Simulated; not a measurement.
# Knight shifts in Sn2Pt

Aim: the contact shift that conduction electrons give to the nuclei of Sn2Pt, and how far it is converged.

Calculated with an electronic-structure code; DFT, PBE, plane-wave PAW, default files (PAW set soft_2), collinear spin, scalar-relativistic.

The database entry behind the starting cell differs from later determinations by our own check (0.1 to 0.3 % short, probably kX units), so it need not match the best structure at ambient conditions.

## Step 1: Set-up

Symmetry: Fm-3m, No. 225, cubic system. Conventional cell: a = 6.425 Å, b = 6.425 Å, c = 6.425 Å, α = 90.00°, β = 90.00°, γ = 90.00°. Nearest to Pt lie 8 Sn at 2.78 Å. Nearest to Sn lie 4 Pt at 2.78 Å. Farther neighbours are not listed.

The cell is an entry of the Crystallography Open Database; it need not be the form that is stable at ambient conditions.

## Step 2: Applying a field to the spins

A field acting on the spins alone polarises the electrons at the Fermi level, and through exchange the cores. The spin density that this leaves at a nucleus gives the contact field (2μ₀/3) μB ρ_s, and its ratio to B is the isotropic contact shift K; the spin-dipolar anisotropy is not included. The field, 300 T, is far above laboratory fields so that the moment stands clear of numerical noise; it splits the spins by 35 meV, against a smearing of 100 meV. The net moment comes from states near the Fermi level, so the mesh must be dense.

File input.yaml:

```yaml
crystal:
  lattice:
    - [0.0, 3.2125, 3.2125]
    - [3.2125, 0.0, 3.2125]
    - [3.2125, 3.2125, 0.0]
  atoms:
    - { symbol: Pt, position: [0.0, 0.0, 0.0] }
    - { symbol: Sn, position: [0.75, 0.75, 0.75] }
    - { symbol: Sn, position: [0.25, 0.25, 0.25] }
kpoints:
  mp_grid: { grid: [12, 12, 12] }
scf:
  lower_state_search: "off"
  occupations: { method: fermi_dirac, width: 0.1 }
  convergence: { dr2_threshold: 1.0e-10 }
hamiltonian:
  xc: pbe
output:
  efg: { contact_densities: true }
  forces: false
  dos: { de: 0.02 }
  write_density: true
  write_potential: true
  elf: true
  volumetric_format: npy
magnetization:
  spin_polarized: true
  magnetic_field: 300
```

Run with:

```console
$ dft run input.yaml --threads 4 --pin off --max-ram 8192MiB --backend cpu --events-out ev --progress --plain --runs-dir out
```

Numbers of over 12 decimals in the logs are rounded to 6 here.

Output:

```text
[a pick of lines, long numbers rounded; other set-up, energy and force rows are left out]
Functional definition: PBE
Basis set: ecut = 420 eV, 1291 PW (Γ)
Symmetry: 48 space group operations
k-points: 72 of 1728
SCF iter   1: F=—  HF=-24573.914373 eV  |F-HF|=—  |Δ(HF+E_count)|=         —  Δρ=4.40e-2 (↑4.37e-2 ↓4.40e-2)  dr2=6.80e0  dr2_m=3.35e-5  M=0.023 μB ∫|m|=0.023 μB  β_m=1.00  ethr=3.10e-3  ⟨swp⟩=6.3  Hψ=17043  notcnv=0
preconditioner: auto → Kerker (q_TF=auto, 2.567 Å⁻¹)  [metal: Δε(μ)=0.018 eV  Ē_g=17.246 eV  σ=0.100 eV  W_gap=0.05  n_scr=14 (ndim 8)  ℏωp=28.1 eV  f_vac=0.006  D(μ)=1.32/eV (n_scr^D=8)]
SCF iter   2: F=—  HF=-24572.892132 eV  |F-HF|=—  |Δ(HF+E_count)|=    1.02e0  Δρ=2.00e-2 (↑2.00e-2 ↓2.00e-2)  dr2=1.16e0  dr2_m=8.01e-7  M=0.023 μB ∫|m|=0.024 μB  β_m=1.00  ethr=3.10e-3  ⟨swp⟩=2.0  Hψ=6726  notcnv=0
SCF iter   3: F=—  HF=-24571.343854 eV  |F-HF|=—  |Δ(HF+E_count)|=    1.55e0  Δρ=1.89e-2 (↑1.73e-2 ↓1.89e-2)  dr2=5.98e-2  dr2_m=1.78e-1  M=1.775 μB ∫|m|=1.776 μB  ethr=2.53e-3  ⟨swp⟩=2.0  Hψ=5608  notcnv=0
SCF iter   4: F=—  HF=-24572.541945 eV  |F-HF|=—  |Δ(HF+E_count)|=         —  Δρ=1.70e-2 (↑1.70e-2 ↓1.67e-2)  dr2=1.07e-1  dr2_m=1.42e-1  M=0.239 μB ∫|m|=0.260 μB  β_m=0.30  ethr=1.30e-4  ⟨swp⟩=2.7  Hψ=7975  notcnv=0  defer=19
SCF iter   5: F=—  HF=-24572.616649 eV  |F-HF|=—  |Δ(HF+E_count)|=   7.47e-2  Δρ=1.25e-2 (↑1.25e-2 ↓1.25e-2)  dr2=7.63e-2  dr2_m=7.55e-2  M=0.185 μB ∫|m|=0.202 μB  β_m=0.30  ethr=1.30e-4  ⟨swp⟩=1.0  Hψ=4013  notcnv=0  defer=19
SCF iter   6: F=—  HF=-24572.655144 eV  |F-HF|=—  |Δ(HF+E_count)|=   3.85e-2  Δρ=8.78e-3 (↑7.68e-3 ↓8.78e-3)  dr2=1.13e-2  dr2_m=3.98e-2  M=0.145 μB ∫|m|=0.157 μB  β_m=0.30  ethr=1.30e-4  ⟨swp⟩=2.2  Hψ=7322  notcnv=0  defer=19
SCF iter   7: F=—  HF=-24572.676548 eV  |F-HF|=—  |Δ(HF+E_count)|=   2.14e-2  Δρ=6.07e-3 (↑6.04e-3 ↓6.07e-3)  dr2=4.26e-3  dr2_m=2.14e-2  M=0.115 μB ∫|m|=0.124 μB  β_m=0.30  ethr=2.46e-5  ⟨swp⟩=2.3  Hψ=5446  notcnv=0  defer=19
SCF iter   8: F=—  HF=-24572.703077 eV  |F-HF|=—  |Δ(HF+E_count)|=         —  Δρ=9.45e-4 (↑9.18e-4 ↓9.45e-4)  dr2=2.32e-3  dr2_m=2.59e-5  M=0.020 μB ∫|m|=0.020 μB  β_m=1.00  ethr=9.27e-6  ⟨swp⟩=6.3  Hψ=13141  notcnv=0
SCF iter   9: F=—  HF=-24572.703446 eV  |F-HF|=—  |Δ(HF+E_count)|=   3.69e-4  Δρ=6.99e-4 (↑6.99e-4 ↓6.83e-4)  dr2=1.59e-3  dr2_m=4.13e-7  M=0.022 μB ∫|m|=0.022 μB  β_m=1.00  ethr=5.05e-6  ⟨swp⟩=1.0  Hψ=5184  notcnv=0
SCF iter  10: F=—  HF=-24572.704325 eV  |F-HF|=—  |Δ(HF+E_count)|=   8.79e-4  Δρ=2.98e-4 (↑2.98e-4 ↓2.95e-4)  dr2=5.52e-4  dr2_m=1.16e-8  M=0.022 μB ∫|m|=0.023 μB  β_m=0.30  ethr=3.46e-6  ⟨swp⟩=2.3  Hψ=5797  notcnv=0
SCF iter  11: F=—  HF=-24572.704405 eV  |F-HF|=—  |Δ(HF+E_count)|=   8.07e-5  Δρ=2.43e-4 (↑2.43e-4 ↓2.41e-4)  dr2=3.90e-4  dr2_m=9.37e-9  M=0.023 μB ∫|m|=0.023 μB  β_m=0.65  ethr=1.20e-6  ⟨swp⟩=1.0  Hψ=4032  notcnv=0
SCF iter  12: F=—  HF=-24572.704690 eV  |F-HF|=—  |Δ(HF+E_count)|=   2.84e-4  Δρ=1.19e-4 (↑1.19e-4 ↓1.18e-4)  dr2=9.91e-5  dr2_m=2.83e-9  M=0.023 μB ∫|m|=0.023 μB  β_m=0.80  ethr=8.48e-7  ⟨swp⟩=2.0  Hψ=5269  notcnv=0
SCF iter  13: F=—  HF=-24572.704798 eV  |F-HF|=—  |Δ(HF+E_count)|=   1.08e-4  Δρ=2.55e-5 (↑2.55e-5 ↓2.23e-5)  dr2=1.58e-6  dr2_m=3.64e-9  M=0.023 μB ∫|m|=0.023 μB  β_m=0.90  ethr=2.15e-7  ⟨swp⟩=2.0  Hψ=5391  notcnv=0
SCF iter  14: F=—  HF=-24572.704795 eV  |F-HF|=—  |Δ(HF+E_count)|=   2.99e-6  Δρ=4.42e-6 (↑4.42e-6 ↓4.35e-6)  dr2=5.58e-8  dr2_m=5.59e-10  M=0.023 μB ∫|m|=0.023 μB  β_m=0.91  ethr=3.44e-9  ⟨swp⟩=2.0  Hψ=7257  notcnv=0
SCF iter  15: F=—  HF=-24572.704795 eV  |F-HF|=—  |Δ(HF+E_count)|=   6.74e-9  Δρ=1.57e-6 (↑1.50e-6 ↓1.57e-6)  dr2=7.70e-9  dr2_m=2.01e-11  M=0.023 μB ∫|m|=0.023 μB  β_m=0.95  ethr=1.21e-10  ⟨swp⟩=2.0  Hψ=6748  notcnv=0
SCF iter  16: F=—  HF=-24572.704795 eV  |F-HF|=—  |Δ(HF+E_count)|=   1.54e-9  Δρ=2.51e-7 (↑2.44e-7 ↓2.51e-7)  dr2=1.68e-10  dr2_m=1.16e-12  M=0.023 μB ∫|m|=0.023 μB  β_m=0.98  ethr=1.67e-11  ⟨swp⟩=2.0  Hψ=5373  notcnv=0
SCF iter  17: F=-24572.704795 eV  HF=-24572.704795 eV  |F-HF|=2.18e-11  |Δ(HF+E_count)|=  2.40e-10  Δρ=5.79e-8 (↑4.15e-8 ↓5.79e-8)  dr2=4.11e-12  dr2_m=2.15e-13  M=0.023 μB ∫|m|=0.023 μB  β_m=0.99  ethr=1.00e-12  ⟨swp⟩=3.1  Hψ=9054  notcnv=0
SCF iter  18: F=-24572.704795 eV  HF=-24572.704795 eV  |F-HF|=0.00e0  |Δ(HF+E_count)|=  3.27e-11  Δρ=1.43e-8 (↑1.43e-8 ↓1.28e-8)  dr2=4.31e-13  dr2_m=1.50e-15  M=0.023 μB ∫|m|=0.023 μB  ethr=1.00e-12  ⟨swp⟩=1.1  Hψ=8737  notcnv=0
SCF converged after 18 iterations
Magnetization: 0.0226 μB (23.0113 up, 22.9887 down)
Absolute magnetization: 0.0226 μB (∫|ρ↑−ρ↓|, with the PAW one-centre terms)
Per-site moments (μB) at R_I (Å): [(0.00676223, 1.147619), (0.00352926, 1.147619), (0.00352926, 1.147619)]
Free energy (F): -24572.704795 eV
Fermi energy:    14.654468 eV
--- PAW observables at the nuclei: V_zz in 10²¹ V/m², potentials from the cell's mean, atoms counted from 1 ---
  atom   1  Pt V_zz =    +0.000000   η = 0.0000   by run symmetry: forbidden
            electrostatic potential = -16118.170548 V   contact ρ = 12084570.819287 e/Å³   contact ρ_s (e/Å³): all electrons +0.108936, valence +0.131370
  atom   2  Sn V_zz =    +0.000000   η = 0.0000   by run symmetry: forbidden
            electrostatic potential = -8178.892597 V   contact ρ = 1236376.682077 e/Å³   contact ρ_s (e/Å³): all electrons +0.434078, valence +0.430170
  atom   3  Sn V_zz =    -0.000000   η = 0.0000   by run symmetry: forbidden
            electrostatic potential = -8178.892597 V   contact ρ = 1236376.682077 e/Å³   contact ρ_s (e/Å³): all electrons +0.434078, valence +0.430170
--- Band table (eV; the first three rows and the last of 144) ---
  k-point 0 ↑: bands = ["-84.3449", "-38.5893", "-38.5893", "-38.5893", "-7.3309", "-7.3309", "-7.2281", "-7.2281", "-7.2281", "-7.0846", "-7.0846", "-7.0846", "-6.9674", "-6.9674", "2.7964", "9.2954", "9.2954", "9.2954", "10.9677", "10.9677", "11.7562", "17.0452", "17.0452", "17.0452", "17.3662", "17.3662", "17.3662", "18.6315"]
  k-point 1 ↑: bands = ["-84.3450", "-38.5893", "-38.5893", "-38.5893", "-7.3248", "-7.3248", "-7.2273", "-7.2255", "-7.2255", "-7.0869", "-7.0869", "-7.0860", "-6.9738", "-6.9738", "2.8791", "9.0337", "9.3321", "9.3321", "10.9480", "10.9480", "12.0307", "15.7497", "16.5271", "16.5271", "17.6628", "17.6628", "17.7070", "18.5626"]
  k-point 2 ↑: bands = ["-84.3449", "-38.5894", "-38.5893", "-38.5893", "-7.3069", "-7.3069", "-7.2240", "-7.2181", "-7.2181", "-7.0935", "-7.0935", "-7.0911", "-6.9925", "-6.9925", "3.1246", "8.4707", "9.4324", "9.4324", "10.9031", "10.9031", "12.4967", "14.4114", "15.8363", "15.8363", "17.3695", "17.7129", "17.7129", "18.7444"]
  k-point 71 ↓: bands = ["-84.3068", "-38.5509", "-38.5509", "-38.5506", "-7.2117", "-7.2117", "-7.1776", "-7.1588", "-7.1145", "-7.1145", "-7.0857", "-7.0699", "-7.0196", "-7.0196", "6.4952", "6.4952", "8.3992", "9.2005", "10.7285", "10.9518", "10.9518", "11.1270", "12.4242", "16.8633", "16.8633", "18.9987", "19.7588", "21.1368"]
```

The job ended after 7.4 s (4 threads of Intel Xeon at 2.60GHz (Ice Lake), shared host; peak memory 0.64 GiB; 23 s of CPU time).

The moment is 0.0226 μB a cell, a spin susceptibility of 14.0 × 10⁻⁶ emu per mole of atoms. With 7.769 T for 1 e/Å³:

| site | nucleus | contact shift (ppm) | from valence states | rest (mostly cores) |
| --- | --- | --- | --- | --- |
| Pt | 195Pt | 2820 | 3400 | -581 |
| Sn | 119Sn | 11200 | 11100 | 101 |

The split depends on the files: semicore shells that they treat as valence count in the first part.

## Step 3: Is the response linear?

The shift is a ratio that holds only while the moment grows in step with the field, so the field is doubled.

input.yaml: that of step 2 with these lines changed.

```diff
@@ -20,9 +20,4 @@
   forces: false
-  dos: { de: 0.02 }
-  write_density: true
-  write_potential: true
-  elf: true
-  volumetric_format: npy
 magnetization:
   spin_polarized: true
-  magnetic_field: 300
+  magnetic_field: 600
```

Output:

```text
[a pick of lines, long numbers rounded; other set-up, energy and force rows are left out]
[...]
Basis set: ecut = 420 eV, 1291 PW (Γ)
[... 1 set-up line as in the run before ...]
k-points: 72 of 1728
[...]
SCF converged after 17 iterations
Magnetization: 0.0451 μB (23.0226 up, 22.9774 down)
Absolute magnetization: 0.0452 μB (∫|ρ↑−ρ↓|, with the PAW one-centre terms)
Per-site moments (μB) at R_I (Å): [(0.013515, 1.147619), (0.0070507, 1.147619), (0.0070507, 1.147619)]
Free energy (F): -24572.705384 eV
Fermi energy:    14.653976 eV
[...]
atom   1  Pt V_zz =    +0.000000   η = 0.0000   by run symmetry: forbidden
[...]
atom   2  Sn V_zz =    -0.000000   η = 0.0000   by run symmetry: forbidden
[...]
atom   3  Sn V_zz =    -0.000000   η = 0.0000   by run symmetry: forbidden
[...]
```

Elapsed: 6.1 s, on 4 threads; peak memory 0.63 GiB.

The moment goes from 0.0226 to 0.0451 μB, a factor of 2.00, and the shift of Pt from 2820 to 2800 ppm. The response is linear on all sites, to 3 % of the larger of shift and valence part or 3 ppm; the largest move is -19 ppm, on Pt.

## Step 4: How settled the numbers are

Each row names what differs in the settings from the first run, the PAW files staying the same unless named (PBE, default files (PAW set soft_2), mesh 12×12×12, fermi dirac smearing of 0.1 eV, cutoff 420 eV, 300 T). Shifts in ppm; times on 4 threads of Intel Xeon at 2.60GHz (Ice Lake), shared host.

| run | time | χ_s (10⁻⁶ emu/mol) | Pt | Sn |
| --- | --- | --- | --- | --- |
| first run | 7.4 s | 14.0 | 2820 | 11200 |
| JTH files, cutoff 6600 eV | 4.5 min | 14.0 | 3120 | 11400 |
| r2SCAN, cutoff 500 eV | 15 s | 13.2 | 2440 | 11700 |

## Step 5: What came out

* 195Pt contact shift: 2820 ppm
* 119Sn contact shift: 11200 ppm
* spin susceptibility: 14.0 × 10⁻⁶ emu per mole of atoms

**Reading.** The spin part of the Knight shift is 2820 ppm on Pt and 11200 ppm on Sn in the first run. For its size, with shifts under 60 ppm counted as 60, Pt moves most with the settings. No row of the table has a finer mesh on this cell, so the value may still hold a sampling error. Another functional changes the shift of Pt by -14 % (r2SCAN, with its higher cutoff). Other files change the shift of Pt by +10 % (JTH files, with their own cutoff). Over the rows of this table on the first cell the shift spans 2440 to 3120 ppm on Pt and 11200 to 11700 ppm on Sn. 2 further runs of this session (failed, refused or on trial settings) are not shown. The orbital shift is left out; on d- and f-block metals such as Pt it can be large. Spin-orbit coupling is missing.

[Logs are printed without paths, hosts, clocks, repeated set-up lines and the standing remarks that a program may print on its own settings, such as how far it seeks lower states.]

[Hosts, paths, dates, database ids (printed as entryN), source tags and the programs' standing remarks are cut or masked in the printed files.]
